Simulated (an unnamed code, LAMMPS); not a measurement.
# Relaxing Li+ FSI- in diethyl carbonate and trimethyl phosphate, from a frame at 300 K (161 atoms)

Aim: bring Li+ FSI- in diethyl carbonate and trimethyl phosphate, from a frame at 300 K (161 atoms) to a nearby minimum of the energy and see what moves.

Program: the unnamed code. Level of theory: Kohn-Sham DFT, PBE+D4, PAW (set soft_2), plane waves. Results are calculated unless marked as measured.

### Step 1. Set-up

The cell holds 161 atoms: 34 C, 35 O, 77 H, 3 P, 2 N, 4 S, 4 F and 2 Li. Cell: a = 12.415 Å, b = 12.415 Å, c = 12.415 Å, α = 90.0°, β = 90.0°, γ = 90.0°. 5 diethyl carbonate, 3 trimethyl phosphate, 2 Li+, 2 FSI- placed at random, at 1.2 g/cm³; overlaps pushed apart, then 10 ps at 550 K with Joung-Cheatham ions (J. Phys. Chem. B 112, 9020 (2008)); MMFF94 bonds, angles, torsions, charges and radii (Halgren, J. Comput. Chem. 17, 490 (1996)) in harmonic and 12-6 forms; charges of ions scaled by 0.8. Snapshot after 30 ps at 300 K and fixed volume.

Limits known from the start: The network of contacts between molecules at the start is that of the classical potential that made the cell. The density was typed from a rule of thumb and may lie off the real one at this temperature. The Brillouin zone is sampled at Γ only, in a cell whose shortest periodic width is 12 Å.

### Step 2. How the cell was made

A classical potential supplies the starting structure, since it reaches far longer times than DFT.

This step: classical MD, Joung-Cheatham ions (J. Phys. Chem. B 112, 9020 (2008)); MMFF94 bonds, angles, torsions, charges and radii (Halgren, J. Comput. Chem. 17, 490 (1996)) in harmonic and 12-6 forms; charges of ions scaled by 0.8 (LAMMPS 22 Jul 2025 - Update 4).

The input, in.lmp:

```
# Li+ FSI- in diethyl carbonate and trimethyl phosphate
units real
atom_style full
boundary p p p
bond_style harmonic
angle_style harmonic
dihedral_style opls
improper_style harmonic
special_bonds lj 0 0 0.5 coul 0 0 0.75
read_data data.lmp
neigh_modify delay 0 every 1 check yes one 4000
comm_modify cutoff 12.0
timestep 0.5
thermo_style custom step time temp pe press density
thermo_modify norm yes
# push overlapping molecules apart
pair_style soft 2.6
pair_coeff * * 0.0
variable a equal ramp(1,60)
fix ad all adapt 1 pair soft a * * v_a
velocity all create 550 116722 mom yes dist gaussian
fix lim all nve/limit 0.03
fix lan all langevin 550 550 50 116723 zero yes
thermo 1000
run 3000 post no
unfix ad
pair_style lj/cut/coul/long 9.0
pair_modify mix arithmetic tail yes
pair_coeff 1 1 0.0678 3.3680   # C
pair_coeff 2 2 0.0763 3.0430   # O
pair_coeff 3 3 0.0678 3.4070   # C
pair_coeff 4 4 0.0763 2.9870   # O
pair_coeff 5 5 0.0216 2.5400   # H
pair_coeff 6 6 0.2596 3.1940   # P
# [... 23 lines left out ...]
compute msd all msd com yes
thermo 7500
fix md all nvt temp 300 300 100
run 30000 post no
print "== T300: mean square displacement over the hold $(c_msd[4]:%.2f) A^2"
unfix md
uncompute msd
write_dump all custom T300.dump id type xs ys zs modify sort id
```

The run is started by

```
lmp -in in.lmp -log none -nocite
```

Numbers of over 12 decimals in the logs are rounded to 6 here.

Log:

```text
LAMMPS (22 Jul 2025 - Update 4)
Reading data file ...
  orthogonal box = (0 0 0) to (12.41458 12.41458 12.41458)
  161 atoms
  orthogonal box = (0 0 0) to (12.41458 12.41458 12.41458)
  149 bonds
  252 angles
  206 dihedrals
  5 impropers
   Step          Time           Temp          PotEng         Press         Density
         0   0              550            0.3968542      5733.5566      1.2019987
      1000   500            570.83524      1.689574       10729.808      1.2019987
      2000   1000           507.54378      1.732607       12606.073      1.2019987
      3000   1500           509.36139      1.6248345      13754.536      1.2019987
Loop on 1 MPI rank(s) for 3000 steps with 161 atoms
PPPM initialization ...
  G vector (1/distance) = 0.30381514
  grid = 8 8 8
  estimated relative force accuracy = 2.5141999e-05
   Step          Time           Temp          PotEng         Press         Density
[... 14 lines left out ...]
      2000   1000           466.24165     -3.6096416      11114.541      1.2019987
Loop on 1 MPI rank(s) for 2000 steps with 161 atoms
   Step          Time           Temp          PotEng         Press         Density
      2000   1000           466.24165     -3.6096416      11114.541      1.2019987
[... 5 lines left out ...]
Loop on 1 MPI rank(s) for 10000 steps with 161 atoms
   Step          Time           Temp          PotEng         Press         Density
[... 4 lines left out ...]
Loop on 1 MPI rank(s) for 5000 steps with 161 atoms
   Step          Time           Temp          PotEng         Press         Density
[... 2 lines left out ...]
     30000   29000          326.08493     -4.369096       6483.0815      1.2019987
     37500   36500          295.5188      -4.4048996      4477.1568      1.2019987
     45000   44000          318.42983     -4.3712276     -6270.6194      1.2019987
     47000   46000          269.09472     -4.3509127     -3240.5081      1.2019987
Loop on 1 MPI rank(s) for 30000 steps with 161 atoms
== T300: mean square displacement over the hold 7.93 A^2
```

Hardware: 1 thread of Intel Xeon Platinum 8488C (Sapphire Rapids), shared host.

The input also reads data.lmp (atoms, bonds and types; not printed here).

### Step 3. Single point at the start

The forces at the start show how far the geometry lies from a minimum of this functional.

The input, input.yaml:

```yaml
crystal:
  lattice:
    - [12.41458, 0.0, 0.0]
    - [0.0, 12.41458, 0.0]
    - [0.0, 0.0, 12.41458]
  atoms:
    - { symbol: C, position: [0.68196, 0.22774, 0.61654] }
    - { symbol: C, position: [0.67814, 0.34791, 0.60496] }
    - { symbol: O, position: [0.77743, 0.38527, 0.64699] }
    - { symbol: C, position: [0.789, 0.48828, 0.65516] }
    - { symbol: O, position: [0.71279, 0.55206, 0.64242] }
    - { symbol: O, position: [0.89022, 0.51052, 0.68306] }
    - { symbol: C, position: [0.92016, 0.61881, 0.69692] }
    - { symbol: C, position: [0.04011, 0.6285, 0.67415] }
    - { symbol: H, position: [0.7623, 0.19062, 0.58333] }
    - { symbol: H, position: [0.68065, 0.20759, 0.7055] }
    - { symbol: H, position: [0.61764, 0.18585, 0.57746] }
    - { symbol: H, position: [0.67598, 0.37922, 0.5242] }
    - { symbol: H, position: [0.60856, 0.37959, 0.64474] }
    - { symbol: H, position: [0.87783, 0.67359, 0.63983] }
    - { symbol: H, position: [0.89812, 0.63381, 0.78353] }
    - { symbol: H, position: [0.06933, 0.59731, 0.59573] }
    - { symbol: H, position: [0.06375, 0.7149, 0.67797] }
    - { symbol: H, position: [0.08216, 0.58166, 0.74044] }
    - { symbol: C, position: [0.12519, 0.16575, 0.14592] }
    - { symbol: C, position: [0.07202, 0.07193, 0.20155] }
    - { symbol: O, position: [0.98152, 0.11788, 0.26553] }
    - { symbol: C, position: [0.89574, 0.13512, 0.20444] }
    - { symbol: O, position: [0.88472, 0.11664, 0.10922] }
    - { symbol: O, position: [0.82523, 0.19097, 0.27082] }
    - { symbol: C, position: [0.72913, 0.22774, 0.21909] }
    - { symbol: C, position: [0.64945, 0.27495, 0.3006] }
    - { symbol: H, position: [0.07297, 0.20154, 0.08104] }
    - { symbol: H, position: [0.14578, 0.23448, 0.20327] }
    - { symbol: H, position: [0.19892, 0.13436, 0.11126] }
    - { symbol: H, position: [0.04218, 0.0078, 0.15806] }
    - { symbol: H, position: [0.12547, 0.04163, 0.26133] }
    - { symbol: H, position: [0.75533, 0.28943, 0.15926] }
    [... 123 atom lines left out ...]
    - { symbol: S, position: [0.35347, 0.95843, 0.56722] }
    - { symbol: O, position: [0.2389, 0.98844, 0.57031] }
    - { symbol: O, position: [0.37261, 0.86899, 0.64094] }
    - { symbol: F, position: [0.41639, 0.05225, 0.62613] }
    - { symbol: Li, position: [0.1436, 0.07998, 0.48585] }
    - { symbol: Li, position: [0.64762, 0.69672, 0.61627] }
kpoints:
  mp_grid: { grid: [1, 1, 1] }
hamiltonian:
  xc: pbe
  dispersion: d4
scf:
  occupations: { method: fermi_dirac, width: 0.05 }
output:
  forces: true
  stress: true
  populations: true
  dos:
    method: { smearing: { sigma: 0.15 } }
    de: 0.1
    projected: { site_lists: { C: [C], F: [F], H: [H], Li: [Li], "N": ["N"] } }
  eigenvalues: true
```

The run is started by

```
dft run input.yaml --threads 4 --pin off --max-ram 8192MiB --backend cpu --events-out ev --progress --plain --runs-dir out
```

Log:

```text
Engine: dft, x86_64-unknown-linux-gnu
Pseudopotentials: kind: paw
Pseudopotential: C, paw, valence charge 4, recommended cutoff 420 eV (normal), C.paw
Pseudopotential: O, paw, valence charge 6, recommended cutoff 420 eV (normal), O.paw
Pseudopotential: H, paw, valence charge 1, recommended cutoff 420 eV (normal), H.paw
Pseudopotential: P, paw, valence charge 5, recommended cutoff 420 eV (normal), P.paw
Pseudopotential: N, paw, valence charge 5, recommended cutoff 420 eV (normal), N.paw
Pseudopotential: S, paw, valence charge 6, recommended cutoff 420 eV (normal), S.paw
Pseudopotential: F, paw, valence charge 7, recommended cutoff 420 eV (normal), F.paw
Pseudopotential: Li, paw, valence charge 3, recommended cutoff 420 eV (normal), Li.paw
[... 5 lines on functional and potentials left out ...]
Crystal: 161 atoms, lattice volume = 1913.357 Å³
Basis set: ecut = 420 eV, 37529 PW (Γ), exchange–correlation on 180×180×180 points (8 copies of the dense FFT grid, shifted against one another)
Bands: 414, of which v1, the nominal top of the filled ones, is band 253 counted from 1 (252 counted from 0)
Symmetry: 1 space group operations
Space group: P1 (ITA 1), of the structure as read, at distance tolerance 1.2e-4 Å
k-points: 1
[... 17 lines on functional and potentials left out ...]
Initial density: superposition of atomic densities (neutral atoms: chi_scale 0, normalization atom), corrected by the library's trained network
Initial wavefunctions: pseudopotential atomic-orbital guess
Functional: x = pbe(κ = 0.804, μ = 0.219515), c = pbe(β = 0.066725)
SCF iter   1: F=—  HF=-39903.428043 eV  |F-HF|=—  |Δ(HF+E_count)|=         —  Δρ=4.72e-3  dr2=8.34e-1  ethr=1.77e-3  ⟨swp⟩=7.0  Hψ=2041  notcnv=0  defer=119
preconditioner: auto → Resta (q_TF=auto, 2.186 Å⁻¹)  ε∞=2.4  [insulator: Δε(μ)=4.719 eV  Ē_g=15.935 eV  σ=0.050 eV  W_gap=1.00  n_scr=340 (ndim 8)  ℏωp=18.7 eV  f_vac=0.299  D(μ)=0.00/eV (n_scr^D=0)  ε∞_Penn≈2.4]
SCF iter   2: F=—  HF=-39903.185736 eV  |F-HF|=—  |Δ(HF+E_count)|=   2.42e-1  Δρ=2.32e-3  dr2=2.16e-1  ethr=1.65e-4  ⟨swp⟩=2.0  Hψ=592  notcnv=0  defer=155
SCF iter   3: F=—  HF=-39903.140565 eV  |F-HF|=—  |Δ(HF+E_count)|=   4.52e-2  Δρ=1.58e-3  dr2=6.20e-2  ethr=4.26e-5  ⟨swp⟩=8.0  Hψ=973  notcnv=0  defer=153
SCF iter   4: F=—  HF=-39903.123738 eV  |F-HF|=—  |Δ(HF+E_count)|=   1.68e-2  Δρ=6.81e-4  dr2=1.07e-2  ethr=1.23e-5  ⟨swp⟩=4.0  Hψ=544  notcnv=0  defer=153
SCF iter   5: F=—  HF=-39903.121181 eV  |F-HF|=—  |Δ(HF+E_count)|=   2.56e-3  Δρ=2.80e-4  dr2=1.60e-3  ethr=2.11e-6  ⟨swp⟩=3.0  Hψ=565  notcnv=0  defer=153
SCF iter   6: F=—  HF=-39903.120909 eV  |F-HF|=—  |Δ(HF+E_count)|=   2.72e-4  Δρ=1.22e-4  dr2=2.63e-4  ethr=3.16e-7  ⟨swp⟩=2.0  Hψ=504  notcnv=0  defer=153
SCF iter   7: F=—  HF=-39903.120925 eV  |F-HF|=—  |Δ(HF+E_count)|=   1.55e-5  Δρ=3.72e-5  dr2=2.69e-5  ethr=5.20e-8  ⟨swp⟩=2.0  Hψ=730  notcnv=0  defer=152
SCF iter   8: F=—  HF=-39903.124192 eV  |F-HF|=—  |Δ(HF+E_count)|=   3.27e-3  Δρ=1.98e-5  dr2=6.80e-6  ethr=5.32e-9  ⟨swp⟩=3.0  Hψ=516  notcnv=0  defer=152
SCF iter   9: F=—  HF=-39903.124192 eV  |F-HF|=—  |Δ(HF+E_count)|=   2.02e-7  Δρ=6.09e-6  dr2=7.62e-7  ethr=1.34e-9  ⟨swp⟩=3.0  Hψ=529  notcnv=0  defer=152
SCF iter  10: F=—  HF=-39903.124192 eV  |F-HF|=—  |Δ(HF+E_count)|=   8.35e-9  Δρ=2.74e-6  dr2=1.54e-7  ethr=1.51e-10  ⟨swp⟩=3.0  Hψ=516  notcnv=0  defer=152
SCF iter  11: F=-39903.124192 eV  HF=-39903.124192 eV  |F-HF|=1.65e-8  |Δ(HF+E_count)|=   2.48e-8  Δρ=1.06e-6  dr2=2.54e-8  ethr=1.98e-11  ⟨swp⟩=18.0  Hψ=2926  notcnv=0
SCF 1 converged in 11 iterations: F = -39903.124192 eV  dr2 = 2.54e-8
  greatest PAW one-centre occupation: 1.000 electrons in one spin orbital (limit 2), on the Li atom at site 159 (counted from 0), in its partial waves of l = 0
SCF converged after 11 iterations
Free energy (F): -39903.124192 eV
Harris-Foulkes:  -39903.124192 eV  (|F-HF|=1.65e-8)
Internal energy: -39903.124192 eV  (E = F + TS)
E sigma→0 (E₀):  -39903.124192 eV
Fermi energy:    1.167654 eV
--- Per-component energies (eV) ---
  E_band       = -4559.812945
  E_kinetic    = 12164.257945
  E_local      = -48713.617173  (includes V_loc(G=0)·N_el)
  E_nonlocal   = 3250.444687
  E_hartree    = 18993.970688
  E_xc         = -5938.472634
  E_vxc        = -7326.354316  (∫ρ·V_xc dr)
  E_paw        = -14173.940448  (= ΣΔE_a)
  E_vpaw       = -1922.468738  (= ΣTr[D̂ρ^β])
  E_aug_tail   = -0.011132  (compensation charges beyond the density's cutoff)
  E_ewald      = -5477.577528
  E_disp       = -8.178597  (pairwise vdW)
  E_smearing   = -0.000000  (= −TS)
  E_closure    = 0.000000  (closes the sum)
  Σ components = -39903.124192   (vs F -39903.124192, Δ=0.00e0)
--- Forces (eV/Å), atoms counted from 1 ---
  atom   1  C      2.37514870    -1.03549899     0.60741320
  atom   2  C      0.08570957    -0.89207109    -0.48755893
  atom   3  O      0.90852884    -1.46774463     0.63096523
  atom   4  C     -1.01486176     2.20500206     0.33775822
  atom   5  O      1.18143030    -0.23360238    -0.14353573
  atom   6  O     -0.52305329    -1.29638494    -0.78224985
  atom   7  C      0.09650658     1.36563276     0.06653679
  atom   8  C      0.83931791    -0.23257807     1.35752418
  atom   9  H     -1.61114522     0.86586547     0.60053615
  atom  10  H     -0.03020209     0.10495138    -0.96704027
  atom  11  H     -0.74982896    -0.21684681    -0.33419306
  atom  12  H     -0.29353549    -0.14990165    -0.87712748
  atom  13  H     -0.47564519     0.59770162     0.69792431
  atom  14  H     -0.23797222    -0.40670711     0.61247843
[...]
atom 160  Li    -0.02166966    -0.13020376     0.09073632
  atom 161  Li    -0.05467631    -0.39059254     0.00490203
  max |Σ_I F_I| component: 1.07e-4 eV/Å
--- Stress (GPa, compression-positive) ---
        1.131056       0.266765       0.429366
        0.266764       0.768244       0.481625
        0.429366       0.481626       0.547016
  P = ⅓ Tr σ = 0.8154 GPa (8.154 kbar)
--- Band table (eV) ---
  k-point 0: bands = ["-44.1005", "-43.6987", "-27.2480", "-27.0829", [... 398 levels ...], "10.4452", "10.4506", "10.5113", "10.5611", "10.5746", "10.6008", "10.6558", "10.6731", "10.7192", "10.7680", "10.7911", "10.8652"]
--- Löwdin populations: 161 sites ---
  site symbol       q [e]
     0      C      4.4332
     1      C      4.0495
     2      O      6.2390
[...]
160     Li      2.2297
  spilling = 0.015811 (of n_electrons = 506.000000)
```

The job ended after 36 s (4 threads of Intel Xeon Platinum 8488C (Sapphire Rapids), shared host; peak memory 2.8 GiB).

Read from the output:

* free energy: -39903.1242 eV
* free energy per atom: -247.8455 eV/atom
* SCF cycles: 11
* pressure: 0.8154 GPa
* r.m.s. force component: 1.026 eV/Å
* longest force: 8.454 eV/Å
* Fermi energy: 1.168 eV
* gap (highest filled to lowest empty level): 5.05 eV
* spilling of the projection: 0.01581

The r.m.s. force component of 1.0 eV/Å and the pressure of 0.82 GPa set the starting point.

Neighbours are counted within 1.34 Å (H-C), 1.73 Å (O-C), 1.88 Å (O-S), 2.08 Å (O-P), 2.43 Å (O-Li), 1.85 Å (C-C), 1.98 Å (F-S), 1.98 Å (S-N).

Length of the force by element and coordination:

```
element  coordination  atoms  mean length of the force (eV/Å)  spread  least   most
      C           all     34                             1.80   0.697  0.710   3.56
      C             3      5                             1.96   0.267   1.69   2.45
      C             4     29                             1.77   0.743  0.710   3.56
      F           all      4                             1.27   0.312  0.783   1.58
      H           all     77                             1.06   0.600  0.173   3.04
     Li           all      2                            0.277   0.117  0.160  0.394
      N           all      2                             2.51    1.77  0.743   4.28
      O           all     35                             1.66   0.724  0.450   3.04
      O             1      8                             1.13   0.497  0.450   2.12
      O             2     27                             1.82   0.703  0.791   3.04
      P           all      3                             1.88   0.421   1.50   2.47
      S           all      4                             4.96    2.05   3.37   8.45
```

(Part 1 of 3 ends here.)

[Logs are printed without paths, hosts, clocks, repeated set-up lines and the standing remarks that a program may print on its own settings, such as how far it seeks lower states.]

[Hosts, paths, dates, database ids (printed as entryN), source tags and the programs' standing remarks are cut or masked in the printed files.]

[The MMFF94 radii named for the starting cell were scaled by 0.96; in molecules described by MMFF94, hydrogen bound to N, O or S took a small fixed 12-6 site in their place.]
